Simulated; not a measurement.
# SnO2 (P4_2/mnm): Lu_Sn, q = +1

Wanted: the geometry of Lu_Sn at charge +1 in SnO2 (P4_2/mnm), and the states that it brings. We take a cell of 72 host atoms with 1 Sn taken out and 1 Lu put in.

Method: plane-wave PAW DFT, r2SCAN; relaxation and single points of a defect supercell at fixed charge in a uniform background.

### Step 1. The starting structure

The cell holds 72 atoms: 23 Sn, 48 O and 1 Lu. Its edges and angles: a = 9.516 Å, b = 9.516 Å, c = 9.602 Å, α = 90.0°, β = 90.0°, γ = 90.0°. It derives from SnO2 (space group P4_2/mnm). Nearest the centre at fractional (0.500, 0.500, 0.667): Lu68 at 0.00 Å, O71 at 2.06 Å, O18 at 2.06 Å, O28 at 2.07 Å, O45 at 2.07 Å, O34 at 2.07 Å, O51 at 2.07 Å, Sn62 at 3.20 Å. The cell carries charge +1.

Screening for the image-charge correction: ε∞ = (4.60, 4.60, 4.91), ε0 = (13.48, 13.48, 10.42), from a response run on this crystal (DFPT, PBEsol) at that run's own cell.

The cell's shortest repeat is 9.5 Å.

### Step 2. Relaxation, r2SCAN

Each atom starts 0.05 Å or so off its site in a random direction: a symmetric start keeps its symmetry, and would miss off-centre moves and Jahn–Teller distortions. Forces are taken at one point at (¼, ¼, ¼). The cell holds 1 electron fewer than the neutral one, with a uniform background that keeps it neutral on the whole.

qp1.relax/input.yaml

```yaml
crystal:
  lattice:
    - [9.51550307, 0.0, 0.0]
    - [0.0, 9.51550307, 0.0]
    - [0.0, 0.0, 9.60204439]
  atoms:
    - { symbol: Sn, position: [0.25, 0.25, 0.16666667] }
    - { symbol: Sn, position: [0.0, 0.0, 0.0] }
    - { symbol: O, position: [0.09702862, 0.40297138, 0.16666667] }
    - { symbol: O, position: [0.40297138, 0.09702862, 0.16666667] }
    - { symbol: O, position: [0.15297138, 0.15297138, 0.0] }
    - { symbol: O, position: [0.34702862, 0.34702862, 0.0] }
    - { symbol: Sn, position: [0.25, 0.25, 0.5] }
    - { symbol: Sn, position: [0.0, 0.0, 0.33333333] }
    - { symbol: O, position: [0.09702862, 0.40297138, 0.5] }
    - { symbol: O, position: [0.40297138, 0.09702862, 0.5] }
    - { symbol: O, position: [0.15297138, 0.15297138, 0.33333333] }
    - { symbol: O, position: [0.34702862, 0.34702862, 0.33333333] }
    - { symbol: Sn, position: [0.25, 0.25, 0.83333333] }
    - { symbol: Sn, position: [0.0, 0.0, 0.66666667] }
    - { symbol: O, position: [0.09702862, 0.40297138, 0.83333333] }
    - { symbol: O, position: [0.40297138, 0.09702862, 0.83333333] }
    - { symbol: O, position: [0.15297138, 0.15297138, 0.66666667] }
    - { symbol: O, position: [0.34702862, 0.34702862, 0.66666667] }
    - { symbol: Sn, position: [0.25, 0.75, 0.16666667] }
    - { symbol: Sn, position: [0.0, 0.5, 0.0] }
    - { symbol: O, position: [0.09702862, 0.90297138, 0.16666667] }
    - { symbol: O, position: [0.40297138, 0.59702862, 0.16666667] }
    - { symbol: O, position: [0.15297138, 0.65297138, 0.0] }
    - { symbol: O, position: [0.34702862, 0.84702862, 0.0] }
    - { symbol: Sn, position: [0.25, 0.75, 0.5] }
    - { symbol: Sn, position: [0.0, 0.5, 0.33333333] }
    - { symbol: O, position: [0.09702862, 0.90297138, 0.5] }
    - { symbol: O, position: [0.40297138, 0.59702862, 0.5] }
    - { symbol: O, position: [0.15297138, 0.65297138, 0.33333333] }
    - { symbol: O, position: [0.34702862, 0.84702862, 0.33333333] }
    - { symbol: Sn, position: [0.25, 0.75, 0.83333333] }
    - { symbol: Sn, position: [0.0, 0.5, 0.66666667] }
    - { symbol: O, position: [0.09702862, 0.90297138, 0.83333333] }
    - { symbol: O, position: [0.40297138, 0.59702862, 0.83333333] }
    - { symbol: O, position: [0.15297138, 0.65297138, 0.66666667] }
    - { symbol: O, position: [0.34702862, 0.84702862, 0.66666667] }
    - { symbol: Sn, position: [0.75, 0.25, 0.16666667] }
    - { symbol: Sn, position: [0.5, 0.0, 0.0] }
    - { symbol: O, position: [0.59702862, 0.40297138, 0.16666667] }
    - { symbol: O, position: [0.90297138, 0.09702862, 0.16666667] }
    - { symbol: O, position: [0.65297138, 0.15297138, 0.0] }
    - { symbol: O, position: [0.84702862, 0.34702862, 0.0] }
    - { symbol: Sn, position: [0.75, 0.25, 0.5] }
    - { symbol: Sn, position: [0.5, 0.0, 0.33333333] }
    - { symbol: O, position: [0.59702862, 0.40297138, 0.5] }
    - { symbol: O, position: [0.90297138, 0.09702862, 0.5] }
    - { symbol: O, position: [0.65297138, 0.15297138, 0.33333333] }
    - { symbol: O, position: [0.84702862, 0.34702862, 0.33333333] }
    - { symbol: Sn, position: [0.75, 0.25, 0.83333333] }
    - { symbol: Sn, position: [0.5, 0.0, 0.66666667] }
    - { symbol: O, position: [0.59702862, 0.40297138, 0.83333333] }
    - { symbol: O, position: [0.90297138, 0.09702862, 0.83333333] }
    - { symbol: O, position: [0.65297138, 0.15297138, 0.66666667] }
    - { symbol: O, position: [0.84702862, 0.34702862, 0.66666667] }
    - { symbol: Sn, position: [0.75, 0.75, 0.16666667] }
    - { symbol: Sn, position: [0.5, 0.5, 0.0] }
    - { symbol: O, position: [0.59702862, 0.90297138, 0.16666667] }
    - { symbol: O, position: [0.90297138, 0.59702862, 0.16666667] }
    - { symbol: O, position: [0.65297138, 0.65297138, 0.0] }
    - { symbol: O, position: [0.84702862, 0.84702862, 0.0] }
    - { symbol: Sn, position: [0.75, 0.75, 0.5] }
    - { symbol: Sn, position: [0.5, 0.5, 0.33333333] }
    - { symbol: O, position: [0.59702862, 0.90297138, 0.5] }
    - { symbol: O, position: [0.90297138, 0.59702862, 0.5] }
    - { symbol: O, position: [0.65297138, 0.65297138, 0.33333333] }
    - { symbol: O, position: [0.84702862, 0.84702862, 0.33333333] }
    - { symbol: Sn, position: [0.75, 0.75, 0.83333333] }
    - { symbol: Lu, position: [0.5, 0.5, 0.66666667] }
    - { symbol: O, position: [0.59702862, 0.90297138, 0.83333333] }
    - { symbol: O, position: [0.90297138, 0.59702862, 0.83333333] }
    - { symbol: O, position: [0.65297138, 0.65297138, 0.66666667] }
    - { symbol: O, position: [0.84702862, 0.84702862, 0.66666667] }
  host:
    repeats: [2, 2, 3]
    atoms:
      - { symbol: Sn, position: [0.5, 0.5, 0.5] }
      - { symbol: Sn, position: [0.0, 0.0, 0.0] }
      - { symbol: O, position: [0.19405723, 0.80594277, 0.5] }
      - { symbol: O, position: [0.80594277, 0.19405723, 0.5] }
      - { symbol: O, position: [0.30594277, 0.30594277, 0.0] }
      - { symbol: O, position: [0.69405723, 0.69405723, 0.0] }
total_charge: 1
basis:
  ecutwfc: 500
  xc_grid: 2
hamiltonian:
  xc: r2scan
  pseudopotentials: { kind: paw, paw: { folder: soft_1 } }
kpoints:
  mp_grid: { grid: [1, 1, 1], shift: [0.25, 0.25, 0.25] }
scf:
  occupations: { method: fixed }
  max_iter: 100
output:
  forces: true
  charged_corrections:
    epsilon: [4.6, 4.6, 4.91]
    static_epsilon: [13.48, 13.48, 10.42]
    defect_position: [0.5, 0.5, 0.666667]
relax:
  f_tol: 0.02
  max_steps: 80
  random_displacement: { amplitude: 0.05, seed: 6500 }
checkpoint:
  write: "../qp1.relax.run"
  compress: false
  write_wavefunctions: true
  write_every: 100000
```

On the command line:

```sh
dft run input.yaml --threads 4 --pin off --max-ram 15073MiB --backend cpu --events-out ev --progress --plain --runs-dir out
```

Numbers of over 12 decimals in the logs are rounded to 6 here.

The program printed:

```text
[... repeated set-up lines and file paths are left out, and long positions are rounded to six places ...]
Engine: dft, aarch64-unknown-linux-gnu
Pseudopotentials: kind: paw
Pseudopotential: Sn, paw, valence charge 14, recommended cutoff 500 eV (meta_gga), soft_1/Sn.paw
Pseudopotential: O, paw, valence charge 6, recommended cutoff 500 eV (meta_gga), soft_1/O.paw
Pseudopotential: Lu, paw, valence charge 25, recommended cutoff 500 eV (meta_gga), soft_1/Lu.paw
Functional definition: r2SCAN
  parameter k0 = 0.174
  parameter k1 = 0.065
  parameter a1 = 4.9479
  exchange = r2scan_x(k0 = k0, k1 = k1, a1 = a1)
  correlation = r2scan_c
Crystal: 72 atoms, lattice volume = 869.415 Å³
Basis set: ecut = 500 eV, 22119 PW (Γ), exchange–correlation on 144×144×144 points (8 copies of the dense FFT grid, shifted against one another)
Bands: 389, of which v1, the nominal top of the filled ones, is band 317 counted from 1 (316 counted from 0)
Symmetry: 1 space group operations
k-points: 1
Non-local potential: Sn, projectors of the file, l = 0: 2, l = 1: 2, l = 2: 2, l = 3: 1
Non-local potential: O, projectors of the file, l = 0: 2, l = 1: 2, l = 2: 1
Non-local potential: Lu, projectors of the file, l = 0: 3, l = 1: 2, l = 2: 2, l = 3: 3
PAW form: soft (Blöchl's): semilocal exchange-correlation on the pseudo side does not see the compensation charge
PAW frozen core: Sn, regenerated for the run's functional (the file was generated under x = pbe(κ = 0.804, μ = 0.219515), c = pbe(β = 0.066725))
PAW frozen core: O, regenerated for the run's functional (the file was generated under x = pbe(κ = 0.804, μ = 0.219515), c = pbe(β = 0.066725))
PAW frozen core: Lu, regenerated for the run's functional (the file was generated under x = pbe(κ = 0.804, μ = 0.219515), c = pbe(β = 0.066725))
PAW one-centre angular grid: Sn, 590 points (default); XC on 160 Gauss nodes
PAW one-centre angular grid: O, 302 points (default); XC on 160 Gauss nodes
PAW one-centre angular grid: Lu, 974 points (default); XC on 160 Gauss nodes
Initial density: superposition of atomic densities (chi_scale 0.1, normalization cell, long waves kept (reshape's long-wave potential 0.40 eV rms))
Initial wavefunctions: pseudopotential atomic-orbital guess
Functional: x = r2scan, c = r2scan; τ floored in thin density (d = 2e-4 eV/Å³)
SCF iter   1: F=—  HF=-180962.396809 eV  |F-HF|=—  |Δ(HF+E_count)|=         —  Δρ=8.92e-2  dr2=8.94e1  dr2_τ=6.62e0  ethr=3.10e-3  ⟨swp⟩=4.0  Hψ=1323  notcnv=0  defer=70
preconditioner: auto → Resta (q_TF=auto, 2.588 Å⁻¹)  ε∞=3.4  [insulator: Δε(μ)=0.221 eV  Ē_g=20.506 eV  n_scr=250 (ndim 8)  ℏωp=31.5 eV  f_vac=0.000  ε∞_Penn≈3.4]
SCF iter   2: F=—  HF=-180946.486554 eV  |F-HF|=—  |Δ(HF+E_count)|=    1.59e1  Δρ=4.36e-2  dr2=1.52e1  dr2_τ=9.85e-1  ethr=3.10e-3  ⟨swp⟩=4.0  Hψ=953  notcnv=0  defer=70
SCF iter   3: F=—  HF=-180947.446777 eV  |F-HF|=—  |Δ(HF+E_count)|=   9.60e-1  Δρ=3.47e-2  dr2=1.25e1  dr2_τ=8.40e-1  ethr=2.39e-3  ⟨swp⟩=3.0  Hψ=869  notcnv=0  defer=70
SCF iter   4: F=—  HF=-180946.510858 eV  |F-HF|=—  |Δ(HF+E_count)|=   9.36e-1  Δρ=4.38e-2  dr2=1.87e1  dr2_τ=1.72e-1  ethr=1.98e-3  ⟨swp⟩=4.0  Hψ=648  notcnv=0  defer=70
SCF iter   5: F=—  HF=-180947.017961 eV  |F-HF|=—  |Δ(HF+E_count)|=   5.07e-1  Δρ=2.27e-2  dr2=5.54e0  dr2_τ=2.42e-1  ethr=1.98e-3  ⟨swp⟩=3.0  Hψ=742  notcnv=0  defer=70
SCF iter   6: F=—  HF=-180945.786080 eV  |F-HF|=—  |Δ(HF+E_count)|=    1.23e0  Δρ=9.82e-3  dr2=1.14e0  dr2_τ=4.23e-2  ethr=8.73e-4  ⟨swp⟩=3.0  Hψ=743  notcnv=0  defer=70
SCF iter   7: F=—  HF=-180945.820395 eV  |F-HF|=—  |Δ(HF+E_count)|=   3.43e-2  Δρ=2.69e-2  dr2=7.32e0  dr2_τ=5.05e-2  ethr=1.79e-4  ⟨swp⟩=3.0  Hψ=643  notcnv=0  defer=70  recentre
SCF iter   8: F=—  HF=-180945.704860 eV  |F-HF|=—  |Δ(HF+E_count)|=   1.16e-1  Δρ=7.80e-3  dr2=7.19e-1  dr2_τ=8.15e-3  ethr=1.79e-4  ⟨swp⟩=3.0  Hψ=743  notcnv=0  defer=70
SCF iter   9: F=—  HF=-180945.659241 eV  |F-HF|=—  |Δ(HF+E_count)|=   4.56e-2  Δρ=6.43e-3  dr2=4.01e-1  dr2_τ=1.98e-3  ethr=1.13e-4  ⟨swp⟩=2.0  Hψ=324  notcnv=0  defer=70
SCF iter  10: F=—  HF=-180945.626258 eV  |F-HF|=—  |Δ(HF+E_count)|=   3.30e-2  Δρ=2.06e-3  dr2=4.14e-2  dr2_τ=1.12e-3  ethr=6.33e-5  ⟨swp⟩=3.0  Hψ=367  notcnv=0  defer=70
SCF iter  11: F=—  HF=-180945.695341 eV  |F-HF|=—  |Δ(HF+E_count)|=   6.91e-2  Δρ=2.55e-2  dr2=6.49e0  dr2_τ=5.79e-2  ethr=6.54e-6  ⟨swp⟩=4.0  Hψ=644  notcnv=0  defer=70  recentre
SCF iter  12: F=—  HF=-180945.624734 eV  |F-HF|=—  |Δ(HF+E_count)|=   7.06e-2  Δρ=2.13e-3  dr2=4.72e-2  dr2_τ=2.42e-3  ethr=6.54e-6  ⟨swp⟩=3.0  Hψ=743  notcnv=0  defer=70
SCF iter  13: F=—  HF=-180945.625548 eV  |F-HF|=—  |Δ(HF+E_count)|=   8.14e-4  Δρ=4.12e-3  dr2=2.10e-1  dr2_τ=4.01e-3  ethr=6.54e-6  ⟨swp⟩=2.0  Hψ=327  notcnv=0  defer=70  recentre
SCF iter  14: F=—  HF=-180945.626100 eV  |F-HF|=—  |Δ(HF+E_count)|=   5.52e-4  Δρ=3.74e-3  dr2=1.61e-1  dr2_τ=1.35e-3  ethr=6.54e-6  ⟨swp⟩=2.0  Hψ=324  notcnv=0  defer=70
SCF iter  15: F=—  HF=-180945.638421 eV  |F-HF|=—  |Δ(HF+E_count)|=   1.23e-2  Δρ=1.90e-2  dr2=3.95e0  dr2_τ=2.37e-2  ethr=6.54e-6  ⟨swp⟩=3.0  Hψ=379  notcnv=0  defer=70  recentre
SCF iter  16: F=—  HF=-180945.624995 eV  |F-HF|=—  |Δ(HF+E_count)|=   1.34e-2  Δρ=2.41e-3  dr2=6.25e-2  dr2_τ=7.33e-4  ethr=6.54e-6  ⟨swp⟩=3.0  Hψ=380  notcnv=0  defer=70
SCF iter  17: F=—  HF=-180945.624624 eV  |F-HF|=—  |Δ(HF+E_count)|=   3.71e-4  Δρ=2.59e-3  dr2=7.34e-2  dr2_τ=4.50e-4  ethr=6.54e-6  ⟨swp⟩=1.0  Hψ=322  notcnv=0  defer=67
SCF iter  18: F=—  HF=-180945.624035 eV  |F-HF|=—  |Δ(HF+E_count)|=   5.89e-4  Δρ=1.94e-3  dr2=3.94e-2  dr2_τ=4.80e-4  ethr=6.54e-6  ⟨swp⟩=1.0  Hψ=322  notcnv=0  defer=67
SCF iter  19: F=—  HF=-180945.623892 eV  |F-HF|=—  |Δ(HF+E_count)|=   1.43e-4  Δρ=2.13e-3  dr2=4.74e-2  dr2_τ=2.66e-4  ethr=6.21e-6  ⟨swp⟩=1.0  Hψ=322  notcnv=0  defer=67
SCF iter  20: F=—  HF=-180945.623309 eV  |F-HF|=—  |Δ(HF+E_count)|=   5.83e-4  Δρ=1.32e-3  dr2=1.71e-2  dr2_τ=2.18e-4  ethr=6.21e-6  ⟨swp⟩=2.0  Hψ=323  notcnv=0  defer=67
SCF iter  21: F=—  HF=-180945.622838 eV  |F-HF|=—  |Δ(HF+E_count)|=   4.72e-4  Δρ=1.55e-3  dr2=2.70e-2  dr2_τ=2.48e-4  ethr=2.70e-6  ⟨swp⟩=1.0  Hψ=322  notcnv=0  defer=67
SCF iter  22: F=—  HF=-180945.622649 eV  |F-HF|=—  |Δ(HF+E_count)|=   1.89e-4  Δρ=8.33e-4  dr2=6.52e-3  dr2_τ=2.36e-4  ethr=2.70e-6  ⟨swp⟩=1.0  Hψ=322  notcnv=0  defer=67
SCF iter  23: F=—  HF=-180945.623966 eV  |F-HF|=—  |Δ(HF+E_count)|=   1.32e-3  Δρ=4.32e-3  dr2=1.92e-1  dr2_τ=1.46e-3  ethr=1.03e-6  ⟨swp⟩=2.0  Hψ=323  notcnv=0  defer=67  recentre
[...]
SCF iter  43: F=-180945.623372 eV  HF=-180945.623378 eV  |F-HF|=5.57e-6  |Δ(HF+E_count)|=   2.32e-7  Δρ=2.33e-5  dr2=5.05e-6  dr2_τ=1.15e-7  ethr=1.58e-9  ⟨swp⟩=2.0  Hψ=1032  notcnv=0
SCF 1 converged in 43 iterations: F = -180945.623372 eV  dr2 = 5.05e-6
  greatest PAW one-centre occupation: 0.999 electrons in one spin orbital (limit 2), on the Lu atom at site 67 (counted from 0), in its partial waves of l = 1
relax step   1: F+E_penalty+E_count = -180945.62337226 eV  Δ(F+E_penalty+E_count) = +0.000e0 eV  max|allowed force component| = 2.173e0 eV/Å  Δτ_max = 0.0000 Å  (43 SCF iters, dr2 threshold 1.00e-5 eV, accepted)
[... the SCF cycles and remarks between the steps are left out from here to the last step ...]
relax step   2: F+E_penalty+E_count = -180947.34524369 eV  Δ(F+E_penalty+E_count) = -1.722e0 eV  max|allowed force component| = 8.931e-1 eV/Å  Δτ_max = 0.1410 Å  (16 SCF iters, dr2 threshold 1.00e-4 eV, accepted)
relax step   3: F+E_penalty+E_count = -180947.61849017 eV  Δ(F+E_penalty+E_count) = -2.732e-1 eV  max|allowed force component| = 1.027e-1 eV/Å  Δτ_max = 0.0570 Å  (12 SCF iters, dr2 threshold 4.98e-5 eV, accepted)
relax step   4: F+E_penalty+E_count = -180947.62766686 eV  Δ(F+E_penalty+E_count) = -9.177e-3 eV  max|allowed force component| = 1.896e-2 eV/Å  Δτ_max = 0.0178 Å  (13 SCF iters, dr2 threshold 6.59e-7 eV, accepted)
iter 1 solved again at ethr=3.80e-11 eV; its pass at ethr=3.10e-3 eV (dr2=2.41e-7 eV) is discarded
SCF iter   1: F=—  HF=-180947.627667 eV  |F-HF|=—  |Δ(HF+E_count)|=         —  Δρ=4.91e-6  dr2=2.41e-7  dr2_τ=1.75e-8  ethr=3.80e-11  ⟨swp⟩=2.0  Hψ=982  notcnv=0  defer=67
SCF iter   2: F=—  HF=-180947.627667 eV  |F-HF|=—  |Δ(HF+E_count)|=   6.19e-8  Δρ=8.82e-6  dr2=9.41e-7  dr2_τ=4.73e-8  ethr=3.80e-11  ⟨swp⟩=2.0  Hψ=501  notcnv=0  defer=67  recentre
SCF iter   3: F=—  HF=-180947.627667 eV  |F-HF|=—  |Δ(HF+E_count)|=   4.06e-8  Δρ=5.08e-6  dr2=3.11e-7  dr2_τ=1.43e-8  ethr=3.80e-11  ⟨swp⟩=2.0  Hψ=494  notcnv=0  defer=67
SCF iter   4: F=-180947.627667 eV  HF=-180947.627667 eV  |F-HF|=3.10e-8  |Δ(HF+E_count)|=   4.45e-9  Δρ=2.30e-6  dr2=5.97e-8  dr2_τ=3.63e-9  ethr=1.58e-11  ⟨swp⟩=3.0  Hψ=1235  notcnv=0
SCF 5 converged in 4 iterations: F = -180947.627667 eV  dr2 = 5.97e-8
relax step   5: F+E_penalty+E_count = -180947.62766698 eV  Δ(F+E_penalty+E_count) = -1.205e-7 eV  max|allowed force component| = 1.905e-2 eV/Å  Δτ_max = 0.0000 Å  (4 SCF iters, accepted)
NSCF: frozen V_eff on 1 k-points
the band table was solved once a step of the walk had ended and its energy, with any forces and stress, was formed, with the checks that follow a solve (1695 applications of the Hamiltonian). They found nothing against the state; [...]
iter 1 solved again at ethr=9.50e-12 eV; its pass at ethr=3.10e-3 eV (dr2=6.02e-8 eV) is discarded
SCF iter   1: F=—  HF=-180947.627667 eV  |F-HF|=—  |Δ(HF+E_count)|=         —  Δρ=2.30e-6  dr2=5.97e-8  dr2_τ=3.63e-9  ethr=9.50e-12  ⟨swp⟩=2.0  Hψ=1086  notcnv=0
SCF iter   2: F=—  HF=-180947.627667 eV  |F-HF|=—  |Δ(HF+E_count)|=   3.35e-8  Δρ=7.31e-6  dr2=6.73e-7  dr2_τ=2.73e-8  ethr=9.42e-12  ⟨swp⟩=4.0  Hψ=1343  notcnv=0  recentre
SCF iter   3: F=-180947.627667 eV  HF=-180947.627667 eV  |F-HF|=1.25e-8  |Δ(HF+E_count)|=   2.92e-8  Δρ=1.54e-6  dr2=2.67e-8  dr2_τ=1.24e-9  ethr=9.42e-12  ⟨swp⟩=3.0  Hψ=1482  notcnv=0
SCF 6 converged in 3 iterations: F = -180947.627667 eV  dr2 = 2.67e-8
NSCF: frozen V_eff on 1 k-points
the band table was solved once a step of the walk had ended and its energy, with any forces and stress, was formed, with the checks that follow a solve (1229 applications of the Hamiltonian). They found nothing against the state; [...]
SCF converged after 3 iterations
Free energy (F): -180947.627667 eV
Harris-Foulkes:  -180947.627667 eV  (|F-HF|=1.25e-8)
Internal energy: -180947.627667 eV  (E = F + TS)
E sigma→0 (E₀):  -180947.627667 eV
Fermi energy:    8.785529 eV
--- Per-component energies (eV) ---
  E_band       = -1838.255478
  E_kinetic    = 12497.684684
  E_local      = -44774.454922  (includes V_loc(G=0)·N_el)
  E_nonlocal   = 6502.569233
  E_hartree    = 20156.772615
  E_xc         = -6238.296549
  E_vxc        = -7102.758106  (∫ρ·V_xc dr)
  E_paw        = -116548.198662  (= ΣΔE_a)
  E_vpaw       = -9719.164670  (= ΣTr[D̂ρ^β])
  E_aug_tail   = 0.014781  (compensation charges beyond the density's cutoff)
  E_vtau       = 444.309681  (kinetic-family band-sum trace: ∫τ·v_τ [+ j·A + Jᵃ·Aᵃ] dr)
  E_ewald      = -52559.771164
  E_core_change = 16.052318  (= ΣΔE_core)
  E_smearing   = -0.000000  (= −TS)
  E_closure    = -0.000000  (closes the sum)
  E_deformation_potential = 17.828161  (in the stress; not in F)
  Σ components = -180947.627667   (vs F -180947.627667, Δ=0.00e0)
--- Forces (eV/Å), atoms counted from 1 ---
  atom   1  Sn    -0.00664693    -0.01078432     0.00085084
  atom   2  Sn    -0.00284539     0.00103482     0.00630976
  [... 15 atoms left out ...]
  atom  18  O     -0.00681867    -0.00836205    -0.01245154
  [... 9 atoms left out ...]
  atom  28  O     -0.00408090     0.00530416    -0.00633106
  [... 5 atoms left out ...]
  atom  34  O     -0.00313949     0.00229559     0.00912577
  [... 10 atoms left out ...]
  atom  45  O      0.00085956    -0.00508009    -0.00409497
  [... 5 atoms left out ...]
  atom  51  O     -0.00278413    -0.00064401     0.00777683
  [... 1 atom left out ...]
  atom  53  O      0.00562515    -0.00332478    -0.00028123
  [... 2 atoms left out ...]
  atom  56  Sn    -0.00204816     0.00101472    -0.00502466
  [... 5 atoms left out ...]
  atom  62  Sn     0.00121736    -0.00895944     0.00437133
  [... 5 atoms left out ...]
  atom  68  Lu     0.00086063     0.00292093    -0.00042199
  [... 2 atoms left out ...]
  atom  71  O      0.00082509     0.00593669     0.00045249
  [... 1 atom left out ...]
  max |Σ_I F_I| component: 6.77e-4 eV/Å
--- Charged-cell corrections in eV (Makov–Payne, q = +1.000 e, ε = [13.480, 13.480, 10.420]) ---
  F (periodic)     = -180947.627667  (uncorrected; the corrections below are reported, never added to it)
  E_corr1          = +0.171879  (monopole, q²α_M/2ε̄L, of the cell on which ε is isotropic)
  F Makov-Payne    = -180947.455788  (F + E_corr1; no measured alignment; for a localised charge, not one spread in a band: unchecked)
  no potential alignment in this run, which stands beside a crystal: run the host's input off dft write-host-input, and read the two finished runs by dft place-levels (neither reads a slab, a wire or a sheet, whose cell leaves a vacuum)
--- Band table (eV) ---
  k-point 0: bands = ["-45.0294", "-15.4990", "-15.3633", "-15.3629", [... 381 left out ...] "20.8043", "20.9791", "21.0175", "21.0545"]
--- Relaxed structure (5 steps of the walk, 5 accepted, 0 SCFs on fresh bases) ---
  F+E_penalty+E_count = -180947.62766698 eV   max|allowed force component| = 1.905e-2 eV/Å
  atoms:
    - { symbol: Sn, position: [0.250215, 0.249984, 0.167380] }
    - { symbol: Sn, position: [1.742806994841661e-5, -0.000280, 0.000874] }
    [... 15 atoms left out ...]
    - { symbol: O, position: [0.340099, 0.340077, 0.667482] }
    [... 9 atoms left out ...]
    - { symbol: O, position: [0.399018, 0.600375, 0.489721] }
    [... 5 atoms left out ...]
    - { symbol: O, position: [0.399504, 0.600885, 0.844829] }
    [... 10 atoms left out ...]
    - { symbol: O, position: [0.600699, 0.398803, 0.489660] }
    [... 5 atoms left out ...]
    - { symbol: O, position: [0.601158, 0.399217, 0.844851] }
    [... 1 atom left out ...]
    - { symbol: O, position: [0.651994, 0.153848, 0.667238] }
    [... 2 atoms left out ...]
    - { symbol: Sn, position: [0.500073, 0.499718, 0.001899] }
    [... 5 atoms left out ...]
    - { symbol: Sn, position: [0.500038, 0.499832, 0.332641] }
    [... 5 atoms left out ...]
    - { symbol: Lu, position: [0.500022, 0.499689, 0.667283] }
    [... 2 atoms left out ...]
    - { symbol: O, position: [0.659909, 0.659472, 0.667206] }
    [... 1 atom left out ...]
```

Elapsed: 5.1 min, on 4 threads of Arm Neoverse V2, shared host; peak memory 2.8 GiB.

(Part 1 of 2 ends here.)

[Logs are printed without paths, hosts, clocks, repeated set-up lines and the standing remarks that a program may print on its own settings, such as how far it seeks lower states.]

[Hosts, paths, dates, database ids (printed as entryN), source tags and the programs' standing remarks are cut or masked in the printed files.]

[A defect's name tells the site on which it was built; relaxed atoms can leave that site.]

[For some hosts the program warned that the k-mesh of the response run may be too coarse for force constants and the static dielectric constant; such warnings are not shown here.]
